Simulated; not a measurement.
# V_C-Sb_C in C (Fd-3m), charge −1

One charge state (−1) of a complex in C (Fd-3m), run in a cell of 128 host atoms with 1 site emptied and Sb put on another atom's site.

Program: an electronic-structure code. Level of theory: plane-wave PAW DFT, PBEsol; relaxation and single points of a defect supercell at fixed charge in a uniform background. Results are calculated unless marked as measured.

**1. Set-up**

The cell holds 127 atoms: 126 C and 1 Sb. Cell: a = 10.052 Å, b = 10.052 Å, c = 10.052 Å, α = 60.0°, β = 60.0°, γ = 60.0°. It derives from C (space group Fd-3m). Nearest the centre at fractional (0.406, 0.531, 0.531): Sb54 at 0.77 Å, C53 at 1.94 Å, C55 at 1.94 Å, C85 at 1.94 Å, C84 at 1.94 Å, C78 at 1.94 Å, C61 at 1.94 Å, C56 at 2.63 Å. The cell carries charge −1.

Screening for the image-charge correction: ε∞ = 5.87, ε0 = 5.87, from a response run on this crystal (DFPT, PBEsol) at that run's own cell.

The cell's shortest repeat is 10.1 Å.

Spin is on, and the cell's moment is fixed at 2 μB.

**2. Relaxation, PBEsol**

Random displacements of about 0.05 Å break the site symmetry at the start, so that the relaxation can reach a distorted minimum if there is one. Forces are taken at one point at (¼, ¼, ¼). The cell holds 1 electron more than the neutral one, with a uniform background that keeps it neutral on the whole. The moment is locked at 2 μB to get this spin state; other moments, where tried, are runs of their own.

qm1_M2.relax/input.yaml

```yaml
crystal:
  lattice:
    - [0.0, 1.77688093, 1.77688093]
    - [1.77688093, 0.0, 1.77688093]
    - [1.77688093, 1.77688093, 0.0]
  atoms:
    - { symbol: C, position: [0.0, 0.0, 0.0] }
    - { symbol: C, position: [0.25, 0.25, 0.25] }
  supercell: [4, 4, 4]
  defects: [{ vacancy: 84 }, { substitution: { at: 53, symbol: Sb } }]
total_charge: -1
basis:
  ecutwfc: 420
  xc_grid: 2
hamiltonian:
  xc: pbesol
  pseudopotentials: { kind: paw, paw: { folder: soft_1 }, xc_functional: pbe }
kpoints:
  mp_grid: { grid: [1, 1, 1], shift: [0.25, 0.25, 0.25] }
magnetization:
  spin_polarized: true
  initial_magnetization: 2
  spin_locking: { lock_magnetization: hard }
scf:
  occupations: { method: fixed }
  max_iter: 80
output:
  forces: true
  charged_corrections:
    epsilon: 5.87
    static_epsilon: 5.87
    defect_position: [0.40625, 0.53125, 0.53125]
relax:
  f_tol: 0.02
  max_steps: 80
  random_displacement: { amplitude: 0.05, seed: 4446 }
checkpoint:
  write: "../qm1_M2.relax.run"
  compress: false
  write_wavefunctions: true
  write_every: 100000
```

Command:

```bash
> dft run input.yaml --threads 4 --pin off --max-ram 15073MiB --backend cpu --events-out ev --progress --plain --runs-dir out
```

Numbers of over 12 decimals in the logs are rounded to 6 here.

The program printed:

```text
[... repeated set-up lines and file paths are left out, and long positions are rounded to six places ...]
Engine: dft, aarch64-unknown-linux-gnu
Pseudopotentials: kind: paw
Pseudopotential: C, paw, valence charge 4, recommended cutoff 420 eV (normal), soft_1/C.paw
Pseudopotential: Sb, paw, valence charge 15, recommended cutoff 420 eV (normal), soft_1/Sb.paw
Functional definition: PBEsol
  exchange = pbesol_x
  correlation = pbesol_c
Crystal: 127 atoms, lattice volume = 718.100 Å³
Basis set: ecut = 420 eV, 14163 PW (Γ), exchange–correlation on 144×144×144 points (8 copies of the dense FFT grid, shifted against one another)
Bands: 388, of which v1, the nominal top of the filled ones, is band 260 counted from 1 (259 counted from 0)
Symmetry: 1 space group operations
k-points: 1
Non-local potential: C, projectors of the file, l = 0: 2, l = 1: 2, l = 2: 1
Non-local potential: Sb, projectors of the file, l = 0: 2, l = 1: 2, l = 2: 2, l = 3: 1
PAW form: soft (Blöchl's): semilocal exchange-correlation on the pseudo side does not see the compensation charge
PAW frozen core: C, regenerated for the run's functional, and the local potential with it (the file was generated under x = pbe(κ = 0.804, μ = 0.219515), c = pbe(β = 0.066725))
PAW frozen core: Sb, regenerated for the run's functional, and the local potential with it (the file was generated under x = pbe(κ = 0.804, μ = 0.219515), c = pbe(β = 0.066725))
PAW one-centre angular grid: C, 110 points (default); XC on 64 Gauss nodes
PAW one-centre angular grid: Sb, 590 points (default); XC on 64 Gauss nodes
Initial density: superposition of atomic densities (chi_scale 0.1, normalization cell, long waves kept (reshape's long-wave potential 0.25 eV rms))
Starting moments: Σ|m| = 2 μB on 127 of 127 sites
Initial wavefunctions: pseudopotential atomic-orbital guess
Functional: x = pbesol(κ = 0.804, μ = 0.123457), c = pbesol(β = 0.046)
SCF iter   1: F=—  HF=-37471.006390 eV  |F-HF|=—  |Δ(HF+E_count)|=         —  Δρ=7.27e-2 (↑7.27e-2 ↓7.19e-2)  dr2=1.16e2  dr2_m=3.19e-1  M=2.000 μB ∫|m|=2.003 μB  β_m=0.30  ethr=3.10e-3  ⟨swp⟩=5.0  Hψ=2628  notcnv=0  defer=245
preconditioner: auto → Resta (q_TF=auto, 2.585 Å⁻¹)  ε∞=4.3  [insulator: Δε(μ)=0.290 eV  Ē_g=17.143 eV  n_scr=180 (ndim 8)  ℏωp=31.3 eV  f_vac=0.000  ε∞_Penn≈4.3]
spin=Collinear: Resta preconditioning applied to the charge; magnetization (m = ρ↑ − ρ↓) channel mixes plain (no charge-response kernel on spin).
SCF iter   2: F=—  HF=-37450.417437 eV  |F-HF|=—  |Δ(HF+E_count)|=    2.06e1  Δρ=5.18e-2 (↑5.18e-2 ↓5.15e-2)  dr2=5.75e1  dr2_m=1.80e-1  M=2.000 μB ∫|m|=2.008 μB  β_m=0.65  ethr=3.10e-3  ⟨swp⟩=2.5  Hψ=1314  notcnv=0  defer=247
SCF iter   3: F=—  HF=-37429.094146 eV  |F-HF|=—  |Δ(HF+E_count)|=    2.13e1  Δρ=5.16e-3 (↑5.16e-3 ↓5.06e-3)  dr2=5.39e-1  dr2_m=1.39e-3  M=2.000 μB ∫|m|=2.077 μB  β_m=0.69  ethr=3.10e-3  ⟨swp⟩=3.0  Hψ=1340  notcnv=0  defer=245
SCF iter   4: F=—  HF=-37429.106337 eV  |F-HF|=—  |Δ(HF+E_count)|=   1.22e-2  Δρ=1.91e-3 (↑1.79e-3 ↓1.91e-3)  dr2=4.70e-2  dr2_m=1.03e-3  M=2.000 μB ∫|m|=2.093 μB  β_m=0.82  ethr=1.04e-4  ⟨swp⟩=4.0  Hψ=1433  notcnv=0  defer=252
SCF iter   5: F=—  HF=-37429.141676 eV  |F-HF|=—  |Δ(HF+E_count)|=   3.53e-2  Δρ=1.76e-3 (↑4.61e-4 ↓1.76e-3)  dr2=4.81e-2  dr2_m=3.69e-3  M=2.000 μB ∫|m|=2.099 μB  β_m=0.67  ethr=9.04e-6  ⟨swp⟩=3.0  Hψ=932  notcnv=0  defer=252
SCF iter   6: F=—  HF=-37429.139212 eV  |F-HF|=—  |Δ(HF+E_count)|=   2.46e-3  Δρ=8.02e-4 (↑2.33e-4 ↓8.02e-4)  dr2=9.11e-3  dr2_m=8.34e-4  M=2.000 μB ∫|m|=2.100 μB  β_m=0.59  ethr=9.04e-6  ⟨swp⟩=3.0  Hψ=741  notcnv=0  defer=252
SCF iter   7: F=—  HF=-37429.138409 eV  |F-HF|=—  |Δ(HF+E_count)|=   8.03e-4  Δρ=2.37e-4 (↑8.46e-5 ↓2.37e-4)  dr2=7.02e-4  dr2_m=7.60e-5  M=2.000 μB ∫|m|=2.101 μB  β_m=0.71  ethr=1.75e-6  ⟨swp⟩=2.5  Hψ=706  notcnv=0  defer=252
SCF iter   8: F=—  HF=-37429.138457 eV  |F-HF|=—  |Δ(HF+E_count)|=   4.76e-5  Δρ=6.58e-5 (↑2.61e-5 ↓6.58e-5)  dr2=5.26e-5  dr2_m=7.22e-6  M=2.000 μB ∫|m|=2.102 μB  β_m=0.76  ethr=1.35e-7  ⟨swp⟩=3.0  Hψ=788  notcnv=0  defer=252
SCF iter   9: F=—  HF=-37429.138461 eV  |F-HF|=—  |Δ(HF+E_count)|=   4.31e-6  Δρ=1.63e-5 (↑4.76e-6 ↓1.63e-5)  dr2=2.90e-6  dr2_m=4.99e-7  M=2.000 μB ∫|m|=2.102 μB  β_m=0.80  ethr=1.92e-9  ⟨swp⟩=4.5  Hψ=1918  notcnv=0
SCF iter  10: F=-37429.138461 eV  HF=-37429.138461 eV  |F-HF|=8.58e-8  |Δ(HF+E_count)|=   6.78e-8  Δρ=3.85e-6 (↑1.81e-6 ↓3.85e-6)  dr2=1.50e-7  dr2_m=3.71e-8  M=2.000 μB ∫|m|=2.102 μB  ethr=5.58e-10  ⟨swp⟩=3.5  Hψ=1567  notcnv=0
SCF 1 converged in 10 iterations: F = -37429.138461 eV  dr2 = 1.50e-7
  greatest PAW one-centre occupation: 1.000 electrons in one spin orbital (limit 2), on the Sb atom at site 53 (counted from 0), in its partial waves of l = 2
relax step   1: F+E_penalty+E_count = -37429.13846131 eV  Δ(F+E_penalty+E_count) = +0.000e0 eV  max|allowed force component| = 3.243e1 eV/Å  Δτ_max = 0.0000 Å  (10 SCF iters, dr2 threshold 1.00e-5 eV, accepted)
[... the SCF cycles and remarks between the steps are left out from here to the last step ...]
relax step   2: F+E_penalty+E_count = -37448.77645187 eV  Δ(F+E_penalty+E_count) = -1.964e1 eV  max|allowed force component| = 1.071e1 eV/Å  Δτ_max = 0.1992 Å  (8 SCF iters, dr2 threshold 1.00e-4 eV, accepted)
relax step   3: F+E_penalty+E_count = -37453.93831241 eV  Δ(F+E_penalty+E_count) = -5.162e0 eV  max|allowed force component| = 4.506e0 eV/Å  Δτ_max = 0.1948 Å  (8 SCF iters, dr2 threshold 1.00e-4 eV, accepted)
relax step   4: F+E_penalty+E_count = -37455.44753446 eV  Δ(F+E_penalty+E_count) = -1.509e0 eV  max|allowed force component| = 1.921e0 eV/Å  Δτ_max = 0.1979 Å  (7 SCF iters, dr2 threshold 1.00e-4 eV, accepted)
relax step   5: F+E_penalty+E_count = -37455.64369834 eV  Δ(F+E_penalty+E_count) = -1.962e-1 eV  max|allowed force component| = 1.387e0 eV/Å  Δτ_max = 0.2000 Å  (7 SCF iters, dr2 threshold 1.00e-4 eV, accepted)
relax step   6: F+E_penalty+E_count = -37455.89614429 eV  Δ(F+E_penalty+E_count) = -2.524e-1 eV  max|allowed force component| = 1.676e-1 eV/Å  Δτ_max = 0.0578 Å  (5 SCF iters, dr2 threshold 1.00e-4 eV, accepted)
relax step   7: F+E_penalty+E_count = -37455.90710004 eV  Δ(F+E_penalty+E_count) = -1.096e-2 eV  max|allowed force component| = 7.610e-2 eV/Å  Δτ_max = 0.0093 Å  (6 SCF iters, dr2 threshold 1.76e-6 eV, accepted)
relax step   8: F+E_penalty+E_count = -37455.90824367 eV  Δ(F+E_penalty+E_count) = -1.144e-3 eV  max|allowed force component| = 2.067e-2 eV/Å  Δτ_max = 0.0037 Å  (7 SCF iters, accepted)
SCF iter   1: F=—  HF=-37455.909158 eV  |F-HF|=—  |Δ(HF+E_count)|=         —  Δρ=6.73e-5 (↑6.73e-5 ↓5.42e-5)  dr2=7.60e-5  dr2_m=4.22e-6  M=2.000 μB ∫|m|=2.059 μB  β_m=0.30  ethr=1.15e-7  ⟨swp⟩=4.0  Hψ=1453  notcnv=0  defer=248
SCF iter   2: F=—  HF=-37455.908449 eV  |F-HF|=—  |Δ(HF+E_count)|=   7.09e-4  Δρ=4.82e-5 (↑4.82e-5 ↓3.72e-5)  dr2=3.44e-5  dr2_m=2.43e-6  M=2.000 μB ∫|m|=2.059 μB  β_m=0.62  ethr=1.46e-8  ⟨swp⟩=1.0  Hψ=792  notcnv=0  defer=244
SCF iter   3: F=—  HF=-37455.908441 eV  |F-HF|=—  |Δ(HF+E_count)|=   8.13e-6  Δρ=7.00e-6 (↑7.00e-6 ↓3.38e-6)  dr2=3.54e-7  dr2_m=8.62e-8  M=2.000 μB ∫|m|=2.059 μB  β_m=0.69  ethr=6.61e-9  ⟨swp⟩=2.0  Hψ=992  notcnv=0  defer=244
iter 4 did not close the SCF: its close was put off for a magnetic moment that had not settled (scf_convergence_deferred on its scf_iter line)
SCF iter   4: F=-37455.908441 eV  HF=-37455.908441 eV  |F-HF|=4.83e-9  |Δ(HF+E_count)|=   1.01e-7  Δρ=2.29e-6 (↑2.29e-6 ↓1.26e-6)  dr2=4.27e-8  dr2_m=8.58e-9  M=2.000 μB ∫|m|=2.059 μB  β_m=0.83  ethr=1.92e-11  ⟨swp⟩=4.0  Hψ=2113  notcnv=0
SCF iter   5: F=-37455.908441 eV  HF=-37455.908441 eV  |F-HF|=1.09e-9  |Δ(HF+E_count)|=   1.50e-8  Δρ=3.48e-7 (↑3.34e-7 ↓3.48e-7)  dr2=2.70e-9  dr2_m=1.14e-10  M=2.000 μB ∫|m|=2.059 μB  ethr=8.21e-12  ⟨swp⟩=1.0  Hψ=1836  notcnv=0
SCF 9 converged in 5 iterations: F = -37455.908441 eV  dr2 = 2.70e-9
relax step   9: F+E_penalty+E_count = -37455.90844071 eV  Δ(F+E_penalty+E_count) = -1.970e-4 eV  max|allowed force component| = 7.324e-3 eV/Å  Δτ_max = 0.0006 Å  (5 SCF iters, accepted)
NSCF: frozen V_eff on 1 k-points
the band table was solved once a step of the walk had ended and its energy, with any forces and stress, was formed, with the checks that follow a solve (3691 applications of the Hamiltonian). They found nothing against the state; [...]
SCF converged after 5 iterations
Magnetization: 2.0000 μB (261.0000 up, 259.0000 down)
Absolute magnetization: 2.0650 μB (∫|ρ↑−ρ↓|, with the PAW one-centre terms)
Spin contamination: 0.0023 ħ² per cell (⟨S²⟩ above its minimum at these occupations)
Per-site moments (μB) at R_I (Å): [(0.00199449, 0.632271), (0.00166059, 0.633420), (0.00169886, 0.632024), [... 124 left out ...]
Free energy (F): -37455.908441 eV
Harris-Foulkes:  -37455.908441 eV  (|F-HF|=1.09e-9)
Internal energy: -37455.908441 eV  (E = F + TS)
E sigma→0 (E₀):  -37455.908441 eV
Fermi energy:    16.590708 (↑ 18.178301, ↓ 14.681198) eV
--- Per-component energies (eV) ---
  E_band       = 2288.598308
  E_kinetic    = 11592.286218
  E_local      = -8145.694153  (includes V_loc(G=0)·N_el)
  E_nonlocal   = 3302.224054
  E_hartree    = 2214.937025
  E_xc         = -6103.962450
  E_vxc        = -7533.391687  (∫ρ·V_xc dr)
  E_paw        = -16585.522876  (= ΣΔE_a)
  E_vpaw       = -1356.702944  (= ΣTr[D̂ρ^β])
  E_aug_tail   = 0.002718  (compensation charges beyond the density's cutoff)
  E_ewald      = -23733.169494
  E_core_change = 2.990516  (= ΣΔE_core)
  E_smearing   = -0.000000  (= −TS)
  E_closure    = -0.000000  (closes the sum)
  E_deformation_potential = -22.098955  (in the stress; not in F)
  Σ components = -37455.908441   (vs F -37455.908441, Δ=0.00e0)
--- Forces (eV/Å), atoms counted from 1 ---
  atom   1  C     -0.00038536     0.00120867     0.00079170
  atom   2  C     -0.00172402    -0.00009564     0.00131188
  [... 50 atoms left out ...]
  atom  53  C      0.00087144    -0.00387282    -0.00398840
  atom  54  Sb     0.00539372    -0.00295884     0.00292272
  atom  55  C      0.00166135    -0.00286056    -0.00015877
  [... 5 atoms left out ...]
  atom  61  C     -0.00595317     0.00323401     0.00164111
  [... 16 atoms left out ...]
  atom  78  C     -0.00594248     0.00349672     0.00016032
  [... 5 atoms left out ...]
  atom  84  C     -0.00354149    -0.00362011     0.00202525
  atom  85  C      0.00134631     0.00034655     0.00038768
  atom  86  C      0.00226379     0.00220828     0.00049896
  [... 3 atoms left out ...]
  atom  90  C      0.00657057    -0.00347822    -0.00729447
  [... 1 atom left out ...]
  atom  92  C     -0.00379574     0.00018819     0.00671718
  [... 35 atoms left out ...]
  max |Σ_I F_I| component: 1.11e-5 eV/Å
--- Charged-cell corrections in eV (Makov–Payne, q = -1.000 e, ε = 5.870) ---
  F (periodic)     = -37455.908441  (uncorrected; the corrections below are reported, never added to it)
  E_corr1          = +0.395605  (monopole, q²α_M/2εL)
  F Makov-Payne    = -37455.512836  (F + E_corr1; no measured alignment; for a localised charge, not one spread in a band: unchecked)
  no potential alignment in this run, which stands beside a crystal: run the host's input off dft write-host-input, and read the two finished runs by dft place-levels (neither reads a slab, a wire or a sheet, whose cell leaves a vacuum)
--- Band table (eV) ---
  k-point 0 ↑: bands = ["-14.8881", "-14.8188", "-14.6871", "-14.6838", [... 380 left out ...] "24.6773", "24.6826", "24.7222", "24.7302"]
  k-point 0 ↓: bands = ["-14.8452", "-14.8011", "-14.6733", "-14.6602", [... 380 left out ...] "24.7123", "24.7156", "24.7466", "24.7538"]
--- Relaxed structure (9 steps of the walk, 9 accepted, 0 SCFs on fresh bases) ---
  F+E_penalty+E_count = -37455.90844071 eV   max|allowed force component| = 7.324e-3 eV/Å
  atoms:
    - { symbol: C, position: [-0.001063, 0.000311, -5.5192883079826735e-5] }
    - { symbol: C, position: [0.061836, 0.062777, 0.062245] }
    [... 50 atoms left out ...]
    - { symbol: C, position: [0.249099, 0.490558, 0.490166] }
    - { symbol: Sb, position: [0.405567, 0.532107, 0.530414] }
    - { symbol: C, position: [0.249231, 0.490982, 0.770265] }
    [... 5 atoms left out ...]
    - { symbol: C, position: [0.246946, 0.772247, 0.491102] }
    [... 16 atoms left out ...]
    - { symbol: C, position: [0.561875, 0.292278, 0.571558] }
    [... 5 atoms left out ...]
    - { symbol: C, position: [0.564105, 0.571436, 0.290358] }
    - { symbol: C, position: [0.562039, 0.572351, 0.571985] }
    - { symbol: C, position: [0.500140, 0.501881, 0.755243] }
    [... 3 atoms left out ...]
    - { symbol: C, position: [0.499948, 0.755233, 0.243223] }
    [... 1 atom left out ...]
    - { symbol: C, position: [0.500438, 0.755236, 0.501537] }
    [... 35 atoms left out ...]
```

Wall time 4.5 min (4 threads of Arm Neoverse V2, shared host); peak memory 3.3 GiB.

Relaxation path:

```csv
step,energy less that of the first step (eV),largest force component (eV/Å)
1,0.0000,32.4326
2,-19.6380,10.7079
3,-24.7999,4.5058
4,-26.3091,1.9213
5,-26.5052,1.3872
6,-26.7577,0.1676
7,-26.7686,0.0761
8,-26.7698,0.0207
9,-26.7700,0.0073
```

The atoms that moved most (Å, from the sites as typed, ahead of the random displacement, the mean shift of all atoms taken out):

```
atom      dx      dy      dz  length
Sb54  -0.441   0.437   0.445   0.763
 C61   0.098  -0.082   0.136   0.187
 C84  -0.091  -0.143   0.074   0.185
 C55   0.083   0.142  -0.070   0.179
 C78  -0.076   0.063  -0.149   0.179
 C53  -0.134  -0.073  -0.074   0.170
 C85   0.141   0.067   0.066   0.169
 C46  -0.047  -0.021  -0.048   0.070
```

The largest force component ends at 0.0073 eV/Å, within the tolerance of 0.02 eV/Å. The energy fell by 26.77 eV, counted from the randomly displaced start.

The atoms nearest to the centre after the run:

| atom | distance (Å) |
| --- | --- |
| Sb54 | 0.011 |
| C85 | 2.061 |
| C78 | 2.070 |
| C53 | 2.074 |
| C55 | 2.074 |
| C84 | 2.089 |
| C61 | 2.094 |
| C79 | 2.682 |
| C48 | 2.685 |
| C90 | 2.686 |
| C86 | 2.689 |
| C92 | 2.689 |
| C60 | 2.689 |
| C56 | 2.691 |
| C77 | 2.694 |
| C62 | 2.695 |

(Part 1 of 2 ends here.)

[Logs are printed without paths, hosts, clocks, repeated set-up lines and the standing remarks that a program may print on its own settings, such as how far it seeks lower states.]

[Hosts, paths, dates, database ids (printed as entryN), source tags and the programs' standing remarks are cut or masked in the printed files.]

[A defect's name tells the site on which it was built; relaxed atoms can leave that site.]

[For some hosts the program warned that the k-mesh of the response run may be too coarse for force constants and the static dielectric constant; such warnings are not shown here.]
